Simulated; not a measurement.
# Collinear magnetic orders of KCrO2

A self-consistent run ends on one state, which hangs on the start. Several orders of KCrO2 are therefore started and their energies compared.

Program: an electronic-structure code. Level of theory: LDA with U = 3.5 eV on Cr d; plane-wave spin-polarised DFT, collinear, default PAW files, self-consistent single point. Results are calculated unless marked as measured.

## 1. The starting structure

Symmetry: R-3m, No. 166, trigonal system. Conventional cell: a = 3.044 Å, b = 3.044 Å, c = 17.892 Å, α = 90.00°, β = 90.00°, γ = 120.00°. K has 6 O at 2.63 Å nearest. Nearest to Cr lie 6 O at 2.04 Å. Nearest to O lie 3 Cr at 2.04 Å and 3 K at 2.63 Å. Farther neighbours and most contacts between anions are not listed.

## 2. Run 1 (ferro +)

The first start has every moment pointing the same way.

Contents of input.yaml:

```yaml
crystal:
  lattice:
    - [1.522125, 0.8787992785, 5.9640666667]
    - [-1.522125, 0.8787992785, 5.9640666667]
    - [0.0, -1.757598557, 5.9640666667]
  atoms:
    - { symbol: K, position: [0.0, 0.0, 0.0] }
    - { symbol: Cr, position: [0.5, 0.5, 0.5], spin: 3.0 }
    - { symbol: O, position: [0.2241, 0.2241, 0.2241] }
    - { symbol: O, position: [0.7759, 0.7759, 0.7759] }
magnetization:
  spin_polarized: true
kpoints:
  mp_grid: { grid: [10, 10, 10] }
hamiltonian:
  xc: lda
  hubbard: { sites: [{ species: Cr, l: d, u_eff: 3.5 }] }
scf:
  occupations: { method: fermi_dirac, width: 0.1 }
checkpoint:
  write: ground.run
  compress: false
  write_wavefunctions: false
  write_every: 100000
```

On the command line:

```
$ dft run input.yaml --threads 2 --pin off --max-ram 5120MiB --backend cpu --events-out ev --progress --plain --runs-dir out
```

Numbers of over 12 decimals in the logs are rounded to 6 here.

Output:

```text
basis.fft_grid_basis auto: the FFT boxes are laid along the combinations [[1, 0, -1], [0, 1, -1], [0, 0, 1]] of the cell's own vectors, 3.044, 3.044 and 6.218 Å long. The dense box has 24×24×45 points. Along the cell's own vectors, as sized, it would have 45×45×45, 3.52 times as many. Of the 12 symmetry operations that the crystal satisfies within crystal.symmetry.tolerance (time reversal apart; of a slab, those that [...]
K: projections on atomic orbitals take those of the free atom [Ne] 3s2 3p6 4s1, of charge +0.00 (hamiltonian.pseudopotentials.projection_atoms); the dataset's partial waves leave at most 2.3e-7 of an orbital's norm unspanned inside its sphere
Cr: projections on atomic orbitals take those of the free atom [Ne] 3s2 3p6 3d5 4s1, of charge +0.00 (hamiltonian.pseudopotentials.projection_atoms); the dataset's partial waves leave at most 7.0e-7 of an orbital's norm unspanned inside its sphere
O: projections on atomic orbitals take those of the free atom [He] 2s2 2p4, of charge +0.00 (hamiltonian.pseudopotentials.projection_atoms); the dataset's partial waves leave at most 1.9e-8 of an orbital's norm unspanned inside its sphere
Engine: dft, aarch64-unknown-linux-gnu
Pseudopotentials: kind: paw
Pseudopotential: K, paw, valence charge 9, recommended cutoff 420 eV (normal), K.paw
Pseudopotential: Cr, paw, valence charge 14, recommended cutoff 420 eV (normal), Cr.paw
Pseudopotential: O, paw, valence charge 6, recommended cutoff 420 eV (normal), O.paw
Functional definition: SPW92
  exchange = slater_x
  correlation = pw_c
Crystal: 4 atoms, lattice volume = 47.867 Å³
Basis set: ecut = 420 eV, 949 PW (Γ), FFT grids on a1−a3, a2−a3, a3
Bands: 23, of which v1, the nominal top of the filled ones, is band 18 counted from 1 (17 counted from 0)
Symmetry: 12 space group operations
Space group: R-3m (ITA 166), of the structure as read, at distance tolerance 3.6e-5 Å
Magnetic group: BNS 166.97 (UNI 1327), of the structure as read, at distance tolerance 3.6e-5 Å
k-points: 116 of 1000
Non-local potential: K, projectors of the file, l = 0: 3, l = 1: 2, l = 2: 2
Non-local potential: Cr, projectors of the file, l = 0: 3, l = 1: 2, l = 2: 3, l = 3: 1
Non-local potential: O, projectors of the file, l = 0: 2, l = 1: 2, l = 2: 1
PAW form: soft (Blöchl's): semilocal exchange-correlation on the pseudo side does not see the compensation charge
PAW frozen core: K, regenerated for the run's functional, and the local potential with it (the file was generated under x = pbe(κ = 0.804, μ = 0.219515), c = pbe(β = 0.066725))
PAW frozen core: Cr, regenerated for the run's functional, and the local potential with it (the file was generated under x = pbe(κ = 0.804, μ = 0.219515), c = pbe(β = 0.066725))
PAW frozen core: O, regenerated for the run's functional, and the local potential with it (the file was generated under x = pbe(κ = 0.804, μ = 0.219515), c = pbe(β = 0.066725))
PAW one-centre angular grid: K, 110 points (default); XC on 64 Gauss nodes
PAW one-centre angular grid: Cr, 590 points (default); XC on 64 Gauss nodes
PAW one-centre angular grid: O, 110 points (default); XC on 64 Gauss nodes
Initial density: superposition of atomic densities (chi_scale 0.1, normalization cell, long waves kept (reshape's long-wave potential 0.20 eV rms))
Starting moments: Σ|m| = 3 μB on 1 of 4 sites
Initial wavefunctions: pseudopotential atomic-orbital guess
Functional: x = slater, c = lda
SCF iter   1: F=—  HF=-5930.878298 eV  |F-HF|=—  |Δ(HF+E_count)|=         —  Δρ=9.54e-2 (↑9.54e-2 ↓4.32e-2)  dr2=1.98e1  dr2_m=7.04e-1  M=2.277 μB ∫|m|=2.843 μB  β_m=0.30  ethr=3.10e-3  ⟨swp⟩=6.6  Hψ=25554  notcnv=0
preconditioner: auto → Kerker (q_TF=auto, 2.590 Å⁻¹)  [metal: Δε(μ)=0.006 eV  Ē_g=12.441 eV  σ=0.100 eV  W_gap=0.02  n_scr=16 (ndim 8)  ℏωp=26.8 eV  f_vac=0.000  D(μ)=4.08/eV (n_scr^D=42)]
spin=Collinear: Kerker preconditioning applied to the charge; magnetization (m = ρ↑ − ρ↓) channel mixes plain (no charge-response kernel on spin).
SCF iter   2: F=—  HF=-5930.129124 eV  |F-HF|=—  |Δ(HF+E_count)|=   7.49e-1  Δρ=3.54e-2 (↑3.54e-2 ↓2.76e-2)  dr2=2.96e0  dr2_m=1.55e-1  M=2.992 μB ∫|m|=3.331 μB  β_m=1.00  ethr=3.10e-3  ⟨swp⟩=2.2  Hψ=12167  notcnv=0  defer=120
preconditioner: auto → none  [insulator: Δε(μ)=0.528 eV  Ē_g=12.290 eV  σ=0.100 eV  W_gap=0.69  n_scr=16 (ndim 8)  ℏωp=26.8 eV  f_vac=0.000  D(μ)=0.08/eV (n_scr^D=0)  ε∞_Penn≈5.8]
SCF iter   3: F=—  HF=-5929.911970 eV  |F-HF|=—  |Δ(HF+E_count)|=   2.17e-1  Δρ=1.74e-2 (↑1.74e-2 ↓1.44e-2)  dr2=1.07e0  dr2_m=3.75e-3  M=3.000 μB ∫|m|=3.324 μB  β_m=0.30  ethr=3.10e-3  ⟨swp⟩=2.9  Hψ=11726  notcnv=0  defer=115
SCF iter   4: F=—  HF=-5929.904408 eV  |F-HF|=—  |Δ(HF+E_count)|=   7.56e-3  Δρ=7.45e-3 (↑7.45e-3 ↓7.33e-3)  dr2=2.86e-1  dr2_m=8.65e-4  M=3.000 μB ∫|m|=3.331 μB  β_m=1.00  ethr=3.07e-3  ⟨swp⟩=2.5  Hψ=7501  notcnv=0  defer=109
SCF iter   5: F=—  HF=-5929.904880 eV  |F-HF|=—  |Δ(HF+E_count)|=   4.72e-4  Δρ=3.67e-3 (↑3.58e-3 ↓3.67e-3)  dr2=2.69e-2  dr2_m=1.15e-4  M=3.000 μB ∫|m|=3.327 μB  β_m=1.00  ethr=8.18e-4  ⟨swp⟩=2.9  Hψ=9264  notcnv=0  defer=109
SCF iter   6: F=—  HF=-5929.948323 eV  |F-HF|=—  |Δ(HF+E_count)|=   4.34e-2  Δρ=5.23e-3 (↑5.23e-3 ↓3.41e-3)  dr2=3.00e-2  dr2_m=6.43e-4  M=3.000 μB ∫|m|=3.301 μB  β_m=0.30  ethr=7.70e-5  ⟨swp⟩=2.3  Hψ=9671  notcnv=0  defer=104
SCF iter   7: F=—  HF=-5929.966614 eV  |F-HF|=—  |Δ(HF+E_count)|=   1.83e-2  Δρ=1.13e-3 (↑1.13e-3 ↓9.47e-4)  dr2=7.39e-4  dr2_m=2.57e-4  M=3.000 μB ∫|m|=3.294 μB  β_m=1.00  ethr=7.70e-5  ⟨swp⟩=2.0  Hψ=8085  notcnv=0  defer=104
SCF iter   8: F=—  HF=-5929.979144 eV  |F-HF|=—  |Δ(HF+E_count)|=   1.25e-2  Δρ=7.48e-4 (↑2.99e-4 ↓7.48e-4)  dr2=1.24e-4  dr2_m=9.67e-5  M=3.000 μB ∫|m|=3.279 μB  β_m=0.30  ethr=2.11e-6  ⟨swp⟩=2.0  Hψ=9110  notcnv=0  defer=104
SCF iter   9: F=—  HF=-5929.985526 eV  |F-HF|=—  |Δ(HF+E_count)|=   6.38e-3  Δρ=8.86e-4 (↑8.86e-4 ↓5.53e-4)  dr2=8.17e-5  dr2_m=2.21e-4  M=3.000 μB ∫|m|=3.269 μB  β_m=0.30  ethr=3.54e-7  ⟨swp⟩=2.1  Hψ=8518  notcnv=0  defer=104
SCF iter  10: F=—  HF=-5929.989023 eV  |F-HF|=—  |Δ(HF+E_count)|=   3.50e-3  Δρ=7.87e-4 (↑6.34e-4 ↓7.87e-4)  dr2=2.22e-5  dr2_m=2.19e-4  M=3.000 μB ∫|m|=3.262 μB  β_m=0.30  ethr=2.33e-7  ⟨swp⟩=2.0  Hψ=9383  notcnv=0  defer=105
[...]
SCF iter  12: F=—  HF=-5929.992034 eV  |F-HF|=—  |Δ(HF+E_count)|=   1.09e-3  Δρ=8.57e-4 (↑8.57e-4 ↓5.86e-4)  dr2=4.16e-5  dr2_m=2.28e-4  M=3.000 μB ∫|m|=3.249 μB  β_m=0.30  ethr=9.01e-9  ⟨swp⟩=2.0  Hψ=9328  notcnv=0  defer=105
SCF iter  13: F=—  HF=-5929.992661 eV  |F-HF|=—  |Δ(HF+E_count)|=   6.26e-4  Δρ=7.89e-4 (↑7.89e-4 ↓5.32e-4)  dr2=3.69e-5  dr2_m=1.91e-4  M=3.000 μB ∫|m|=3.245 μB  β_m=0.30  ethr=9.01e-9  ⟨swp⟩=2.0  Hψ=9073  notcnv=0  defer=105
SCF iter  14: F=—  HF=-5929.993085 eV  |F-HF|=—  |Δ(HF+E_count)|=   4.25e-4  Δρ=1.05e-3 (↑1.05e-3 ↓2.58e-4)  dr2=3.55e-4  dr2_m=1.85e-4  M=3.000 μB ∫|m|=3.240 μB  β_m=0.30  ethr=9.01e-9  ⟨swp⟩=2.5  Hψ=9568  notcnv=0  defer=105
SCF iter  15: F=—  HF=-5929.993275 eV  |F-HF|=—  |Δ(HF+E_count)|=   1.90e-4  Δρ=8.31e-4 (↑8.31e-4 ↓2.64e-4)  dr2=1.84e-4  dr2_m=1.30e-4  M=3.000 μB ∫|m|=3.237 μB  β_m=0.30  ethr=9.01e-9  ⟨swp⟩=2.0  Hψ=9291  notcnv=0  defer=105
Mixer restart at iter 15: flushing history
spin-set hold released at iteration 15 (site moments' squared step at or under half its running peak, from the soft ceiling on): the magnetisation degrees of freedom join the quasi-Newton model from the next iteration; the mixer history was flushed
SCF iter  16: F=—  HF=-5929.993375 eV  |F-HF|=—  |Δ(HF+E_count)|=   1.00e-4  Δρ=5.19e-4 (↑2.90e-4 ↓5.19e-4)  dr2=3.02e-5  dr2_m=6.93e-5  M=3.000 μB ∫|m|=3.236 μB  β_m=0.37  ethr=9.01e-9  ⟨swp⟩=3.0  Hψ=10706  notcnv=0  defer=105
SCF iter  17: F=—  HF=-5929.993461 eV  |F-HF|=—  |Δ(HF+E_count)|=   8.56e-5  Δρ=5.27e-4 (↑5.27e-4 ↓2.35e-4)  dr2=4.64e-5  dr2_m=6.35e-5  M=3.000 μB ∫|m|=3.232 μB  β_m=0.29  ethr=9.01e-9  ⟨swp⟩=2.5  Hψ=9712  notcnv=0  defer=104
SCF iter  18: F=—  HF=-5929.993531 eV  |F-HF|=—  |Δ(HF+E_count)|=   7.00e-5  Δρ=2.41e-4 (↑2.12e-4 ↓2.41e-4)  dr2=8.01e-7  dr2_m=2.23e-5  M=3.000 μB ∫|m|=3.229 μB  β_m=0.65  ethr=9.01e-9  ⟨swp⟩=2.4  Hψ=9444  notcnv=0  defer=104
SCF iter  19: F=—  HF=-5929.993565 eV  |F-HF|=—  |Δ(HF+E_count)|=   3.37e-5  Δρ=5.50e-5 (↑5.50e-5 ↓3.05e-5)  dr2=3.97e-6  dr2_m=7.77e-8  M=3.000 μB ∫|m|=3.224 μB  β_m=0.54  ethr=2.29e-9  ⟨swp⟩=3.0  Hψ=10613  notcnv=0  defer=104
SCF iter  20: F=-5929.993563 eV  HF=-5929.993563 eV  |F-HF|=5.46e-11  |Δ(HF+E_count)|=   1.08e-6  Δρ=6.80e-6 (↑4.28e-6 ↓6.80e-6)  dr2=1.07e-8  dr2_m=1.18e-8  M=3.000 μB ∫|m|=3.224 μB  ethr=2.86e-10  ⟨swp⟩=1.1  Hψ=15058  notcnv=0
SCF 1 converged in 20 iterations: F = -5929.993563 eV  dr2 = 1.07e-8
  greatest PAW one-centre occupation: 1.000 electrons in one spin orbital (limit 2), on the Cr atom at site 1 (counted from 0), in its partial waves of l = 0
SCF converged after 20 iterations
Magnetization: 3.0000 μB (19.0000 up, 16.0000 down)
Absolute magnetization: 3.2249 μB (∫|ρ↑−ρ↓|, with the PAW one-centre terms)
Spin contamination: 0.0426 ħ² per cell (⟨S²⟩ above its minimum at these occupations)
Per-site moments (μB) at R_I (Å): [(0.000529674, 1.084250), (2.528237, 0.839833), (-0.039487, 0.839833), (-0.039487, 0.839833)]
Free energy (F): -5929.993563 eV
Harris-Foulkes:  -5929.993563 eV  (|F-HF|=5.46e-11)
Internal energy: -5929.993563 eV  (E = F + TS)
E sigma→0 (E₀):  -5929.993563 eV
Entropy (-TS):   -0.000001 eV (-0.000 meV/atom)
Fermi energy:    11.193918 eV
--- Per-component energies (eV) ---
  E_band       = -293.472079
  E_kinetic    = 943.454450
  E_local      = -3027.129540  (includes V_loc(G=0)·N_el)
  E_nonlocal   = 199.787134
  E_hartree    = 1232.306793
  E_xc         = -416.683009
  E_vxc        = -527.969166  (∫ρ·V_xc dr)
  E_hubbard    = 1.865272  (on-site DFT+U / exact-exchange correction)
  E_vhub       = -3.930620  (the Hubbard potential's part of the band-sum identity)
  E_paw        = -2177.585859  (= ΣΔE_a)
  E_vpaw       = -342.305572  (= ΣTr[D̂ρ^β])
  E_aug_tail   = 0.005105  (compensation charges beyond the density's cutoff)
  E_ewald      = -2686.830376
  E_core_change = 0.816468  (= ΣΔE_core)
  E_smearing   = -0.000001  (= −TS)
  E_closure    = 0.000000  (closes the sum)
  Σ components = -5929.993563   (vs F -5929.993563, Δ=0.00e0)
Occupation matrices written to <dir>
```

It took 11 s on 2 threads of Arm Neoverse V2, shared host; peak memory 0.5 GiB.

Site moment by atom:

```
atom  site moment (μB)
  K1              0.00
 Cr2              2.53
  O3             -0.04
  O4             -0.04
```

The run ends ferromagnetic, with moments up to 2.53 μB.

## 3. Start 2: antiferro q=(0,1/2,1/2) +−

Wavevectors q are in fractions of the reciprocal vectors of the first cell as typed.

Now an order with opposed moments, at the same cutoff and smearing.

The shells start from the occupation matrices of the lowest run so far, in the hope that the orders share one orbital state.

The cell is doubled to 8 atoms to hold this order.

Contents of input.yaml:

```yaml
crystal:
  lattice:
    - [1.522125, 0.8787992785, 5.9640666667]
    - [-3.04425, 1.757598557, 11.9281333334]
    - [-1.522125, -0.8787992785, 11.9281333334]
  atoms:
    - { symbol: K, position: [0.0, 0.0, 0.0] }
    - { symbol: K, position: [0.0, 0.5, 0.0] }
    - { symbol: Cr, position: [0.5, 0.0, 0.5], spin: 3.0 }
    - { symbol: Cr, position: [0.5, 0.5, 0.5], spin: -3.0 }
    - { symbol: O, position: [0.2241, 0.0, 0.2241] }
    - { symbol: O, position: [0.2241, 0.5, 0.2241] }
    - { symbol: O, position: [0.7759, 0.0, 0.7759] }
    - { symbol: O, position: [0.7759, 0.5, 0.7759] }
magnetization:
  spin_polarized: true
kpoints:
  mp_grid: { grid: [10, 5, 10] }
hamiltonian:
  xc: lda
  hubbard:
    occupation_matrices:
      a1_more:
        matrix:
          - [0.9895, 0.0, 0.0, 0.0, 0.0]
          - [0.0, 0.6065, 0.0, 0.0, 0.3097]
          - [0.0, 0.0, 0.6065, 0.3097, 0.0]
          - [0.0, 0.0, 0.3097, 0.739, 0.0]
          - [0.0, 0.3097, 0.0, 0.0, 0.739]
      a1_less:
        matrix:
          - [0.0797, 0.0, 0.0, 0.0, 0.0]
          - [0.0, 0.1654, 0.0, 0.0, -0.0697]
          - [0.0, 0.0, 0.1654, -0.0697, 0.0]
          - [0.0, 0.0, -0.0697, 0.1436, 0.0]
          - [0.0, -0.0697, 0.0, 0.0, 0.1436]
    sites:
      - { site: 2, l: d, u_eff: 3.5, starting_ns: [{ spin: up, occupation_matrix: a1_more }, { spin: down, occupation_matrix: a1_less }] }
      - { site: 3, l: d, u_eff: 3.5, starting_ns: [{ spin: up, occupation_matrix: a1_less }, { spin: down, occupation_matrix: a1_more }] }
scf:
  occupations: { method: fermi_dirac, width: 0.1 }
  lower_state_search: "off"
checkpoint:
  write: ground.run
  compress: false
  write_wavefunctions: false
  write_every: 100000
```

Output:

```text
[...]
Crystal: 8 atoms, lattice volume = 95.733 Å³
Basis set: ecut = 420 eV, 1893 PW (Γ), FFT grids on a1, a2−a3, −2a1+a3
Bands: 46, of which v1, the nominal top of the filled ones, is band 35 counted from 1 (34 counted from 0)
Symmetry: 4 space group operations
[...]
k-points: 156 of 500
[...]
Starting moments: Σ|m| = 6 μB on 2 of 8 sites
Starting magnetic order: antiferromagnet; a translation exchanges its spin sublattices: spin-degenerate at every k-point
[...]
SCF iter   1: F=—  HF=-11863.673025 eV  |F-HF|=—  |Δ(HF+E_count)|=         —  Δρ=6.55e-2 (↑6.55e-2 ↓6.55e-2)  dr2=2.73e1  dr2_m=1.11e0  M=0.000 μB ∫|m|=5.602 μB  β_m=0.30  ethr=3.10e-3  ⟨swp⟩=9.4  Hψ=32829  notcnv=0  defer=65
[...]
SCF iter   2: F=—  HF=-11861.736975 eV  |F-HF|=—  |Δ(HF+E_count)|=    1.94e0  Δρ=3.37e-2 (↑3.37e-2 ↓3.37e-2)  dr2=8.61e0  dr2_m=2.93e-1  M=0.000 μB ∫|m|=6.107 μB  β_m=1.00  ethr=3.10e-3  ⟨swp⟩=3.1  Hψ=14956  notcnv=0  defer=331
[...]
spin=Collinear: Resta preconditioning applied to the charge; magnetization (m = ρ↑ − ρ↓) channel mixes plain (no charge-response kernel on spin).
SCF iter   3: F=—  HF=-11860.681107 eV  |F-HF|=—  |Δ(HF+E_count)|=    1.06e0  Δρ=1.33e-2 (↑1.33e-2 ↓1.33e-2)  dr2=2.56e0  dr2_m=1.30e-2  M=0.000 μB ∫|m|=6.273 μB  β_m=1.00  ethr=3.10e-3  ⟨swp⟩=3.7  Hψ=13389  notcnv=0  defer=324
[...]
SCF iter   6: F=—  HF=-11859.951869 eV  |F-HF|=—  |Δ(HF+E_count)|=   1.37e-2  Δρ=1.77e-3 (↑1.77e-3 ↓1.77e-3)  dr2=2.39e-2  dr2_m=4.38e-4  M=0.000 μB ∫|m|=6.347 μB  β_m=0.30  ethr=1.66e-4  ⟨swp⟩=2.1  Hψ=12518  notcnv=0  defer=339
[...]
spin-set hold released at iteration 6 (site moments contracting): the magnetisation degrees of freedom join the quasi-Newton model from the next iteration; the mixer history was flushed
SCF iter   7: F=—  HF=-11859.958741 eV  |F-HF|=—  |Δ(HF+E_count)|=   6.87e-3  Δρ=1.12e-3 (↑1.12e-3 ↓1.12e-3)  dr2=1.28e-2  dr2_m=7.88e-5  M=0.000 μB ∫|m|=6.350 μB  β_m=0.60  ethr=3.42e-5  ⟨swp⟩=2.0  Hψ=7857  notcnv=0  defer=337
[...]
SCF iter  13: F=-11859.965347 eV  HF=-11859.965347 eV  |F-HF|=1.38e-8  |Δ(HF+E_count)|=   3.61e-9  Δρ=2.39e-6 (↑2.39e-6 ↓2.39e-6)  dr2=1.86e-8  dr2_m=3.00e-10  M=0.000 μB ∫|m|=6.339 μB  ethr=1.32e-10  ⟨swp⟩=1.0  Hψ=19942  notcnv=0
SCF 1 converged in 13 iterations: F = -11859.965347 eV  dr2 = 1.86e-8
[...]
SCF converged after 13 iterations
Magnetization: 0.0000 μB (35.0000 up, 35.0000 down)
Absolute magnetization: 6.3575 μB (∫|ρ↑−ρ↓|, with the PAW one-centre terms)
[...]
Per-site moments (μB) at R_I (Å): [(-0.0025496, 1.084250), (0.0025496, 1.084250), (2.486551, 0.839833), (-2.486551, 0.839833), (0.00966061, 0.839833), (-0.00966061, 0.839833), (0.00966061, 0.839833), (-0.00966061, 0.839833)]
Free energy (F): -11859.965347 eV
[...]
Internal energy: -11859.965347 eV  (E = F + TS)
E sigma→0 (E₀):  -11859.965347 eV
Entropy (-TS):   -0.000001 eV (-0.000 meV/atom)
Fermi energy:    11.092366 eV
[...]
--- Specified on-site occupations, and those of the state reported ---
  electrons in the specified blocks: 8.7564 specified, 8.7572 found
  site 2 (l=d) ↑: largest change of an orbital's occupation 0.0249; electrons 3.6805 specified, 3.6572 found; spectral distance 0.0184
  site 3 (l=d) ↓: largest change of an orbital's occupation 0.0249; electrons 3.6805 specified, 3.6572 found; spectral distance 0.0184
[...]
Occupation matrices written to <dir>
```

The job ended after 27 s (2 threads; peak memory 1.2 GiB).

Site moment by atom:

| atom | site moment (μB) |
| --- | --- |
| K1 | 0.00 |
| K2 | 0.00 |
| Cr3 | 2.49 |
| Cr4 | -2.49 |
| O5 | 0.01 |
| O6 | -0.01 |
| O7 | 0.01 |
| O8 | -0.01 |

The run ends antiferromagnetic, with moments up to 2.49 μB, 2.72 meV an atom above the first run in free energy.

## 4. Run 3 (antiferro q=(0,0,1/2) +−)

A self-consistent run from these starting moments shows which magnetic state they lead to.

To compare like with like, the orbital state of the lowest run so far is carried over.

The cell is doubled to 8 atoms to hold this order.

This run holds the same structure in another cell (b 12.435 → 6.218 Å, c 12.057 → 12.435 Å, α 14.2 → 28.3°, β 24.8 → 28.3°).

input.yaml, the sections that differ from step 3:

```yaml
crystal:
  lattice:
    - [1.522125, 0.8787992785, 5.9640666667]
    - [-1.522125, 0.8787992785, 5.9640666667]
    - [0.0, -3.515197114, 11.9281333334]
  atoms:
    - { symbol: K, position: [0.0, 0.0, 0.0] }
    - { symbol: K, position: [0.0, 0.0, 0.5] }
    - { symbol: Cr, position: [0.5, 0.5, 0.25], spin: 3.0 }
    - { symbol: Cr, position: [0.5, 0.5, 0.75], spin: -3.0 }
    - { symbol: O, position: [0.2241, 0.2241, 0.11205] }
    - { symbol: O, position: [0.2241, 0.2241, 0.61205] }
    - { symbol: O, position: [0.7759, 0.7759, 0.38795] }
    - { symbol: O, position: [0.7759, 0.7759, 0.88795] }
kpoints:
  mp_grid: { grid: [10, 10, 5] }
# magnetization, hamiltonian, scf, checkpoint: as in step 3
```

Output:

```text
[...]
Crystal: 8 atoms, lattice volume = 95.733 Å³
Basis set: ecut = 420 eV, 1883 PW (Γ), FFT grids on a1−a2, a2, −a1−a2+a3
Bands: 46, of which v1, the nominal top of the filled ones, is band 35 counted from 1 (34 counted from 0)
Symmetry: 4 space group operations
[...]
k-points: 141 of 500
[...]
Starting moments: Σ|m| = 6 μB on 2 of 8 sites
[...]
Free energy (F): -11859.965509 eV
[...]
Internal energy: -11859.965509 eV  (E = F + TS)
E sigma→0 (E₀):  -11859.965509 eV
Entropy (-TS):   -0.000001 eV (-0.000 meV/atom)
Fermi energy:    11.098155 eV
[...]
--- Specified on-site occupations, and those of the state reported ---
  electrons in the specified blocks: 8.7564 specified, 8.7572 found
[...]
Occupation matrices written to <dir>
[key lines of the parts left out:]
SCF converged after 13 iterations
Magnetization: 0.0000 μB (35.0000 up, 35.0000 down)
```

Elapsed: 24 s, on 2 threads; peak memory 1.1 GiB; 46 s of CPU time.

Site moment by atom:

```
atom  site moment (μB)
  K1              0.00
  K2              0.00
 Cr3              2.49
 Cr4             -2.49
  O5             -0.01
  O6              0.01
  O7             -0.01
  O8              0.01
```

The run ends antiferromagnetic, with moments up to 2.49 μB, 2.70 meV an atom above the first run in free energy.

[end of part 1 of 2]

[Logs and program files are shortened in this print: banners, set-up blocks, solver, clock and traceback lines can be left out without a mark of their own.]

[Logs are printed without paths, hosts, clocks, repeated set-up lines and the standing remarks that a program may print on its own settings, such as how far it seeks lower states.]

[Hosts, paths, dates, database ids (printed as entryN), source tags and the programs' standing remarks are cut or masked in the printed files.]

[Where a cell is said to come from a database of computed structures, the database is the Materials Project.]
